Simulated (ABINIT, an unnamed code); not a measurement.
# How the form of the self-energy moves the gap of Ge2Sb2Te5 (P-3m1), part 2 of 2

How much does the gap of Ge2Sb2Te5 (P-3m1) depend on the approximation to the self-energy?

ABINIT 10.8.3; PBE and many-body steps on it, plane waves. Known limits of the many-body steps: not at the basis limit; model gap, bands may invert with spin-orbit coupling; screening runs away on this mesh; no spin-orbit coupling; coarse k mesh.

So far. Step 4 (G0W0, Godby-Needs plasmon pole): The gap on the mesh goes from 0.28 eV to 0.26 eV, a correction of −0.02 eV. Step 5 (G0W0, Hybertsen-Louie plasmon pole): Against G0W0 in ABINIT (3×3×1 mesh, 186 bands, screening to 114.3 eV, Godby-Needs plasmon pole), the gap moves by −0.042 eV.

### 6. G0W0, Engel-Farid plasmon pole

Level of this step: G0W0 on PBE, plane waves, norm-conserving pseudopotentials (ABINIT).

run.abi reads:

```
acell 3*1.0 Angstrom
rprim 
  4.294064424821 -0.000000000005 0.000000000000
  -2.147032212406 3.718768877384 0.000000000000
  0.000000000000 0.000000000000 17.101346000000
ntypat 3
znucl 32 51 52
natom 9
typat 1 1 2 2 3 3 3 3 3
xred 
  0.333333333333 0.666666666667 0.897105000000
  0.666666666667 0.333333333333 0.102895000000
  0.000000000000 0.000000000000 0.679932000000
  0.000000000000 0.000000000000 0.320068000000
  0.000000000000 0.000000000000 0.000000000000
  0.666666666667 0.333333333333 0.798458000000
  0.333333333333 0.666666666667 0.201542000000
  0.333333333333 0.666666666667 0.580108000000
  0.666666666667 0.333333333333 0.419892000000
pp_dirpath "pseudos"
pseudos "Ge.upf, Sb.upf, Te.upf"
ecut 56
ngkpt 3 3 1
nshiftk 1
shiftk 0 0 0
kptopt 1
chksymbreak 0
istwfk *1
occopt 1
irdwfk 1
optdriver 4
nband 186
gwcalctyp 0
ecutsigx 56
symsigma 1
nkptgw 1
kptgw 
  0.0000000000 0.0000000000 0.0000000000
bdgw 
  104 107
ecuteps 4.2
irdscr 1
ppmodel 4
indata_prefix "in"
outdata_prefix "out"
tmpdata_prefix "tmp"
```

Command:

```
OMP_NUM_THREADS=1 mpirun -n 4 abinit run.abi > log
```

Numbers of over 12 decimals in the logs are rounded to 6 here.

Log:

```text
.Version 10.8.3 of ABINIT. v10.8.2 released Aug 2026.

 Symmetries : space group P-3 m 1 (#164); Bravais hP (primitive hexag.)
[... echo of the input left out ...]
== DATASET  1 ==================================================================
-   mpi_nproc: 4, omp_nthreads: 1 (-1 if OMP is not activated)

--- !DatasetInfo
iteration_state: {dtset: 1, }
dimensions: {natom: 9, nkpt: 3, mband: 186, nsppol: 1, nspinor: 1, nspden: 1, mpw: 37003, }
cutoff_energies: {ecut:  56.0, pawecutdg:  -1.0, }
[...]
105   7.239 -13.099 -13.759   1.337   0.796  -0.256 -12.560   0.539   7.778
      106   7.515 -11.704  -8.550  -2.460   0.797  -0.255 -11.151   0.553   8.068
      107   7.515 -11.704  -8.550  -2.460   0.797  -0.255 -11.151   0.553   8.068

== END DATASET(S) ==============================================================
================================================================================

 -outvars: echo values of variables after computation  --------
           etotal      0.0000000000E+00
            nband         186
             nkpt           3
          spgroup         164
 [... the other variables as echoed above ...]

 Calculation completed.
```

Numbers from this step:

```
G0W0 gap on the points computed              : 0.2900 eV
starting gap on the mesh                     : 0.2751 eV
k of the valence top                         : 0, 0, 0
k of the conduction bottom                   : 0, 0, 0
least direct G0W0 gap on the computed points : 0.2900 eV
```

Against G0W0 in ABINIT (3×3×1 mesh, 186 bands, screening to 114.3 eV, Godby-Needs plasmon pole), the gap moves by +0.032 eV.

### 7. One-shot Hartree-Fock

This step: one-shot Hartree-Fock on PBE, plane waves, norm-conserving pseudopotentials.

run.abi, as its differences from that of step 6:

```diff
@@ -31,4 +31,4 @@
 optdriver 4
-nband 186
-gwcalctyp 0
+nband 109
+gwcalctyp 5
 ecutsigx 56
@@ -40,5 +40,4 @@
   104 107
-ecuteps 4.2
-irdscr 1
-ppmodel 4
+ixc_sigma 40
+fftgw 31
 indata_prefix "in"
```

Log:

```text
.Version 10.8.3 of ABINIT. v10.8.2 released Aug 2026.

 Symmetries : space group P-3 m 1 (#164); Bravais hP (primitive hexag.)
[... echo of the input left out ...]
== DATASET  1 ==================================================================
-   mpi_nproc: 4, omp_nthreads: 1 (-1 if OMP is not activated)

--- !DatasetInfo
iteration_state: {dtset: 1, }
dimensions: {natom: 9, nkpt: 3, mband: 109, nsppol: 1, nspinor: 1, nspden: 1, mpw: 37003, }
cutoff_energies: {ecut:  56.0, pawecutdg:  -1.0, }
[...]
105   7.239 -13.099 -13.759   0.000   1.000   0.000 -13.759  -0.660   6.579
      106   7.515 -11.704  -8.550   0.000   1.000   0.000  -8.550   3.154  10.669
      107   7.515 -11.704  -8.550   0.000   1.000   0.000  -8.550   3.154  10.669

== END DATASET(S) ==============================================================
================================================================================

 -outvars: echo values of variables after computation  --------
           etotal      0.0000000000E+00
            nband         109
             nkpt           3
          spgroup         164
 [... the other variables as echoed above ...]

 Calculation completed.
```

Numbers from this step:

```yaml
quasiparticle_gap_on_the_points_computed: 4.090 eV
starting_gap_on_the_mesh: 0.2751 eV
k_of_the_valence_top: 0, 0, 0
k_of_the_conduction_bottom: 0, 0, 0
least_direct_quasiparticle_gap_on_the_computed_points: 4.090 eV
```

Against G0W0 in ABINIT (3×3×1 mesh, 186 bands, screening to 114.3 eV, Godby-Needs plasmon pole), the gap moves by +3.832 eV.

### 8. The runs together

| run | mesh | bands | screening cutoff (eV) | DFT gap (eV) | gap on the mesh (eV) | direct (eV) | ε∞ used |
| --- | --- | --- | --- | --- | --- | --- | --- |
| G0W0, Godby-Needs plasmon pole | 3×3×1 | 186 | 114.3 | 0.275 | 0.258 | 0.258 | 567.96 |
| G0W0, Hybertsen-Louie plasmon pole | 3×3×1 | 186 | 114.3 | 0.275 | 0.216 | 0.216 | 567.96 |
| G0W0, Engel-Farid plasmon pole | 3×3×1 | 186 | 114.3 | 0.275 | 0.290 | 0.290 | 567.96 |
| one-shot Hartree-Fock | 3×3×1 | - | - | 0.275 | 4.090 | 4.090 | - |

### 9. Results

```json
{
 "G0W0, Godby-Needs plasmon pole": "0.258 eV",
 "G0W0, Hybertsen-Louie plasmon pole": "0.216 eV",
 "G0W0, Engel-Farid plasmon pole": "0.290 eV",
 "one-shot Hartree-Fock": "4.090 eV",
 "known limits": "not at the basis limit; model gap, bands may invert with spin-orbit coupling; screening runs away on this mesh; no spin-orbit coupling; coarse k mesh"
}
```

In words: G0W0, Hybertsen-Louie plasmon pole: −0.042 eV against G0W0, Godby-Needs plasmon pole. G0W0, Engel-Farid plasmon pole: +0.032 eV against G0W0, Godby-Needs plasmon pole. One-shot Hartree-Fock: +3.832 eV against G0W0, Godby-Needs plasmon pole. Bare exchange alone opens the gap to 4.09 eV; against G0W0, correlation takes back 3.83 eV. Bands and cutoff are finite, so the gap is not at the basis limit. The miss can reach some tenths of an eV and take either sign; the mesh is an error of its own. In the G0W0 runs levels were corrected at 1 k point alone, so a gap called «on the mesh» is the least over those, and an edge elsewhere would be missed. The 3×3×1 mesh is coarse for this cell, which bears on the long-range parts of exchange and screening. With atoms this heavy and so narrow a gap, spin-orbit coupling can invert the bands. These scalar-relativistic gaps are then model values, not to be set against experiment, and a spin-orbit change taken from DFT can't simply be added. For the PBE start: On this mesh the RPA ε∞ passes 90, more than nearly any semiconductor shows; a coarse mesh does this where one point with a narrow direct gap carries much weight. The screening is then too strong, and the G0W0 gap should not be taken as the material's.

[Paths, hosts, dates, memory and timing lines, banners, echoed tables and standing remarks are left out of the program output.]

[Logs are printed without paths, hosts, clocks, repeated set-up lines and the standing remarks that a program may print on its own settings, such as how far it seeks lower states.]

[Runs of the session that timed out or met a known fault of the program may be left out.]

[Hosts, paths, dates, database ids (printed as entryN), source tags and the programs' standing remarks are cut or masked in the printed files.]

[G0W0 gaps are taken among the corrected bands and points alone; a level outside them can change the order at an edge.]

[Where the unnamed code stands beside ABINIT at settings called matched, ABINIT's density can come from a denser mesh and the files from another edition; pairs whose starting gaps differed by over 0.03 eV were left out, so agreement reads better than it is.]
